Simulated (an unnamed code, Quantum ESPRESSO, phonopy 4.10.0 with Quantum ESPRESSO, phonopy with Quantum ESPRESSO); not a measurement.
# ErSi2 (P6/mmm): converging finite-displacement phonons, part 2 of 2

Aim: how the phonons of ErSi2 (P6/mmm) from displaced cells move with one setting.

Quantum ESPRESSO 7.5; DFT PBEsol, scalar-relativistic, plane waves, PseudoDojo norm-conserving, 4f in core pseudopotentials (first level; the others are named where they enter).

So far, highest optical zone-centre mode (no LO-TO term) (cm⁻¹): step 5 (force constants by phonopy, cutoff 18 Ry) 417; step 7 (cutoff 26 Ry) 418.

### Step 10. From forces to phonons, cutoff 35 Ry

Contents of phonons.py:

```python
import numpy as np
import phonopy

ph = phonopy.load('phonopy_disp.yaml', produce_fc=False, is_nac=False)
f = np.load('forces.npy')
ph.forces = f - f.mean(axis=1, keepdims=True)
ph.produce_force_constants()
ph.symmetrize_force_constants()
ph.run_qpoints([[0, 0, 0]])
print('THz', np.round(ph.qpoints.frequencies[0], 3))
ph.set_irreps([0, 0, 0], degeneracy_tolerance=0.05)
ph.show_irreps()
```

The run is started by

```console
$ python phonons.py
```

The program printed:

```text
THz [-0.    -0.     0.     3.721  4.672  4.672  6.935 12.522 12.522]

-------------------------------
  Irreducible representations
-------------------------------
q-point: [0. 0. 0.]
Point group: 6/mmm
Point group at q-point: 6/mmm

Original rotation matrices:

     1         2         3         4         5         6
 --------  --------  --------  --------  --------  --------
  1  0  0  -1  0  0   1 -1  0  -1  1  0   0 -1  0   0  1  0
  0  1  0   0 -1  0   1  0  0  -1  0  0   1 -1  0  -1  1  0
  0  0  1   0  0 -1   0  0  1   0  0 -1   0  0  1   0  0 -1

     7         8         9        10        11        12
 --------  --------  --------  --------  --------  --------
[...]
13        14        15        16        17        18
 --------  --------  --------  --------  --------  --------
[...]
19        20        21        22        23        24
[...]
Transformation matrix:

 1.000  0.000  0.000
 0.000  1.000  0.000
 0.000  0.000  1.000

Rotation matrices after transformation matrix:

     E         i        C6        S3        C3        S6
[...]
C2        sgh       C3        S6        C6        S3
[...]
C2''       sgv       C2'       sgd      C2''       sgv
 --------  --------  --------  --------  --------  --------
[...]
C2'       sgd      C2''       sgv       C2'       sgd
 --------  --------  --------  --------  --------  --------
[...]
1  0  0  -1  0  0   1 -1  0  -1  1  0   0 -1  0   0  1  0
  0  0 -1   0  0  1   0  0 -1   0  0  1   0  0 -1   0  0  1

Character table:

  1 (  -0.000): Not found. Try adjusting tolerance value in IRREPS.
    ( 3,   0.0) ( 3, 180.0) ( 2,   0.0) ( 2, 180.0) ( 0,   0.0) ( 0,   0.0)
    ( 1, 180.0) ( 1,   0.0) ( 0,   0.0) ( 0,   0.0) ( 2,   0.0) ( 2, 180.0)
    ( 1, 180.0) ( 1,   0.0) ( 1, 180.0) ( 1,   0.0) ( 1, 180.0) ( 1,   0.0)
[...]
4 (   3.721): B1g
[...]
5 (   4.672): E1u
[...]
7 (   6.935): A2u
[...]
8 (  12.522): E2g
[...]
( 0,   0.0) ( 0,   0.0) ( 0,   0.0) ( 0,   0.0) ( 0,   0.0) ( 0,   0.0)
    ( 0,   0.0) ( 0,   0.0) ( 0,   0.0) ( 0,   0.0) ( 0,   0.0) ( 0,   0.0)
```

The highest optical mode goes from 417.4 cm⁻¹ in the first run to 417.7 cm⁻¹ in the same cell.

### Step 11. Side by side: Quantum ESPRESSO PBEsol PseudoDojo 18 and Quantum ESPRESSO PBEsol PseudoDojo 35

Modes are paired by rank here, not by symmetry.

Numbers from this step:

```
root-mean-square difference : 1.1 cm⁻¹
largest difference          : 2.06 cm⁻¹
```

Mode numbers are those of the first run; the acoustic modes at Γ are left out. Frequencies side by side, by row:

| q (reciprocal lattice) | mode | Quantum ESPRESSO PBEsol PseudoDojo 18 (cm⁻¹) | Quantum ESPRESSO PBEsol PseudoDojo 35 (cm⁻¹) |
| --- | --- | --- | --- |
| 0 0 0 | 4 | 122 | 124.1 |
| 0 0 0 | 5 | 155 | 155.8 |
| 0 0 0 | 6 | 155 | 155.8 |
| 0 0 0 | 7 | 232.6 | 231.3 |
| 0 0 0 | 8 | 417.4 | 417.7 |
| 0 0 0 | 9 | 417.4 | 417.7 |

The largest difference on the solved modes is 2.1 cm⁻¹, 0.49 % of the first level's highest frequency.

### Step 12. Displaced cells, cutoff 44 Ry

No relaxation ended before, so this is the starting cell.

Contents of forces.py:

```python
import os
import numpy as np
from ase.io import read, write
from ase.calculators.espresso import Espresso, EspressoProfile
from glob import glob

def calculator(label):
    return Espresso(profile=EspressoProfile(command='mpirun -n 2 pw.x -nk 2', pseudo_dir=os.path.abspath('pseudo')), directory=label,
                    pseudopotentials={'Er': 'Er.upf', 'Si': 'Si.upf'}, kpts=(12, 12, 12),
                    input_data=dict(ecutwfc=44.0, ecutrho=176.0, occupations='smearing', smearing='fd', degauss=0.00735, conv_thr=1e-10,
                                    mixing_beta=0.7, electron_maxstep=200, tprnfor=True, tstress=False, input_dft='pbesol'))

forces = []
for name in sorted(glob('POSCAR-*')):
    atoms = read(name, format='vasp')
    atoms.calc = calculator(name.replace('POSCAR', 'disp'))
    forces.append(atoms.get_forces())
    print(name, 'energy', round(atoms.get_potential_energy(), 6), 'eV  largest force', round(float(abs(forces[-1]).max()), 5), 'eV/A', flush=True)
np.save('forces.npy', np.array(forces))
```

Contents of POSCAR:

```
Er Si
 1.0000000000000000
     4.0700706100000001    0.0000000000000000    0.0000000000000000
    -2.0350353000000001    3.5247845400000002    0.0000000000000000
     0.0000000000000000    0.0000000000000000    3.8615268000000000
 Er  Si 
   1   2
Direct
  0.0000000000000000  0.0000000000000000  0.0000000000000000
  0.6666666700000000  0.3333333299999999  0.5000000000000000
  0.3333333299999999  0.6666666699999999  0.5000000000000000
```

Contents of displace.py:

```python
import phonopy
from phonopy.interface.calculator import read_crystal_structure, write_supercells_with_displacements

cell, info = read_crystal_structure('POSCAR', interface_mode='vasp')
ph = phonopy.Phonopy(cell, supercell_matrix=[1, 1, 1], primitive_matrix='P')
ph.generate_displacements(distance=0.02)
write_supercells_with_displacements('vasp', ph.supercell, ph.supercells_with_displacements)
ph.save('phonopy_disp.yaml')
print(len(ph.supercells_with_displacements), 'displaced supercells of', len(ph.supercell), 'atoms')
```

The run is started by

```console
$ python displace.py
$ python forces.py
```

The program printed:

```text
POSCAR-001 energy -1457.524291 eV  largest force 0.11428 eV/A
POSCAR-002 energy -1457.524155 eV  largest force 0.14438 eV/A
```

The largest force components lie between 0.11 and 0.14 eV/Å.

### Step 13. Force constants by phonopy, cutoff 44 Ry

phonons.py is that of step 10.

The run is started by

```console
$ python phonons.py
```

The program printed:

```text
THz [ 0.     0.     0.     3.739  4.684  4.684  6.947 12.52  12.52 ]

-------------------------------
  Irreducible representations
-------------------------------
q-point: [0. 0. 0.]
Point group: 6/mmm
Point group at q-point: 6/mmm

Original rotation matrices:

     1         2         3         4         5         6
 --------  --------  --------  --------  --------  --------
  1  0  0  -1  0  0   1 -1  0  -1  1  0   0 -1  0   0  1  0
  0  1  0   0 -1  0   1  0  0  -1  0  0   1 -1  0  -1  1  0
  0  0  1   0  0 -1   0  0  1   0  0 -1   0  0  1   0  0 -1

     7         8         9        10        11        12
 --------  --------  --------  --------  --------  --------
[...]
13        14        15        16        17        18
 --------  --------  --------  --------  --------  --------
[...]
19        20        21        22        23        24
[...]
Transformation matrix:

 1.000  0.000  0.000
 0.000  1.000  0.000
 0.000  0.000  1.000

Rotation matrices after transformation matrix:

     E         i        C6        S3        C3        S6
[...]
C2        sgh       C3        S6        C6        S3
[...]
C2''       sgv       C2'       sgd      C2''       sgv
 --------  --------  --------  --------  --------  --------
[...]
C2'       sgd      C2''       sgv       C2'       sgd
 --------  --------  --------  --------  --------  --------
[...]
1  0  0  -1  0  0   1 -1  0  -1  1  0   0 -1  0   0  1  0
  0  0 -1   0  0  1   0  0 -1   0  0  1   0  0 -1   0  0  1

Character table:

  1 (  -0.000): Not found. Try adjusting tolerance value in IRREPS.
    ( 3,   0.0) ( 3, 180.0) ( 2,   0.0) ( 2, 180.0) ( 0,   0.0) ( 0,   0.0)
    ( 1, 180.0) ( 1,   0.0) ( 0,   0.0) ( 0,   0.0) ( 2,   0.0) ( 2, 180.0)
    ( 1, 180.0) ( 1,   0.0) ( 1, 180.0) ( 1,   0.0) ( 1, 180.0) ( 1,   0.0)
[...]
4 (   3.739): B1g
[...]
5 (   4.684): E1u
[...]
7 (   6.947): A2u
[...]
8 (  12.520): E2g
[...]
( 0,   0.0) ( 0,   0.0) ( 0,   0.0) ( 0,   0.0) ( 0,   0.0) ( 0,   0.0)
    ( 0,   0.0) ( 0,   0.0) ( 0,   0.0) ( 0,   0.0) ( 0,   0.0) ( 0,   0.0)
```

The highest optical mode goes from 417.4 cm⁻¹ in the first run to 417.6 cm⁻¹ in the same cell.

### Step 14. Side by side: Quantum ESPRESSO PBEsol PseudoDojo 18 and Quantum ESPRESSO PBEsol PseudoDojo 44

Modes are paired by rank here, not by symmetry.

Worked out from the results:

```
root-mean-square difference : 1.35 cm⁻¹
largest difference          : 2.66 cm⁻¹
```

Mode numbers are those of the first run; the acoustic modes at Γ are left out. Frequencies side by side, by row:

| q (reciprocal lattice) | mode | Quantum ESPRESSO PBEsol PseudoDojo 18 (cm⁻¹) | Quantum ESPRESSO PBEsol PseudoDojo 44 (cm⁻¹) |
| --- | --- | --- | --- |
| 0 0 0 | 4 | 122 | 124.7 |
| 0 0 0 | 5 | 155 | 156.3 |
| 0 0 0 | 6 | 155 | 156.3 |
| 0 0 0 | 7 | 232.6 | 231.7 |
| 0 0 0 | 8 | 417.4 | 417.6 |
| 0 0 0 | 9 | 417.4 | 417.6 |

The largest difference on the solved modes is 2.7 cm⁻¹, 0.64 % of the first level's highest frequency.

### Step 15. All levels side by side

Results are set side by side.

Optical modes at the zone centre, no LO-TO term. Levels:

| level | volume (Å³/atom) | highest (cm⁻¹) | median (cm⁻¹) | lowest optical (cm⁻¹) | imaginary modes |
| --- | --- | --- | --- | --- | --- |
| Quantum ESPRESSO PBEsol PseudoDojo 18 | 18.47 | 417.4 | 193.8 | 122 | 0 |
| Quantum ESPRESSO PBEsol PseudoDojo 26 | 18.47 | 418.1 | 194.6 | 124.6 | 0 |
| Quantum ESPRESSO PBEsol PseudoDojo 35 | 18.47 | 417.7 | 193.6 | 124.1 | 0 |
| Quantum ESPRESSO PBEsol PseudoDojo 44 | 18.47 | 417.6 | 194 | 124.7 | 0 |

The highest mode spans 417.4 to 418.1 cm⁻¹ over the rows.

### Step 16. Summary of results

| Property | Result |
| --- | --- |
| highest and lowest optical mode, Quantum ESPRESSO PBEsol PseudoDojo 18 | 417 and 122 cm⁻¹ |
| highest and lowest optical mode, Quantum ESPRESSO PBEsol PseudoDojo 26 | 418 and 125 cm⁻¹ |
| highest and lowest optical mode, Quantum ESPRESSO PBEsol PseudoDojo 35 | 418 and 124 cm⁻¹ |
| highest and lowest optical mode, Quantum ESPRESSO PBEsol PseudoDojo 44 | 418 and 125 cm⁻¹ |
| highest optical zone-centre mode (no LO-TO term) (first level) | 417.4 cm⁻¹ |

**Reading.** Of the settings tried, Quantum ESPRESSO PBEsol PseudoDojo 26, Quantum ESPRESSO PBEsol PseudoDojo 35 and Quantum ESPRESSO PBEsol PseudoDojo 44 hold all modes within 4 cm⁻¹ of the first run, whose highest mode lies at 417 cm⁻¹. With Quantum ESPRESSO PBEsol the optical modes of ErSi2 at the zone centre run from 122 to 417 cm⁻¹, so it is stable at Γ. No row of the table has an imaginary mode at the zone centre; other wavevectors were not solved. Against the first run, Quantum ESPRESSO PBEsol PseudoDojo 35 comes nearest (2.1 cm⁻¹ at most) and Quantum ESPRESSO PBEsol PseudoDojo 44 is farthest (2.7 cm⁻¹). The first run is the reference of this series, not a converged limit; all members share the starting cell, since no relaxation ended. These are harmonic frequencies in the cell as listed, which was not relaxed: anharmonic shifts and linewidths are left out, and soft modes can hang on that cell. Spin-orbit coupling is left out, which can matter for the heavy elements here. In a metal the frequencies hang on the k mesh and the smearing, most of all near Kohn anomalies. The 4f electrons are frozen in the core as for a trivalent ion, in files made for PBE, so their moments and any magnetic order are left out. The structure comes from a database and need not be the phase that is stable at ambient conditions.

[Host names and launcher messages were left out of these logs when they were recorded.]

[Logs are printed without paths, hosts, clocks, repeated set-up lines and the standing remarks that a program may print on its own settings, such as how far it seeks lower states.]

[Hosts, paths, dates, database ids (printed as entryN), source tags and the programs' standing remarks are cut or masked in the printed files.]
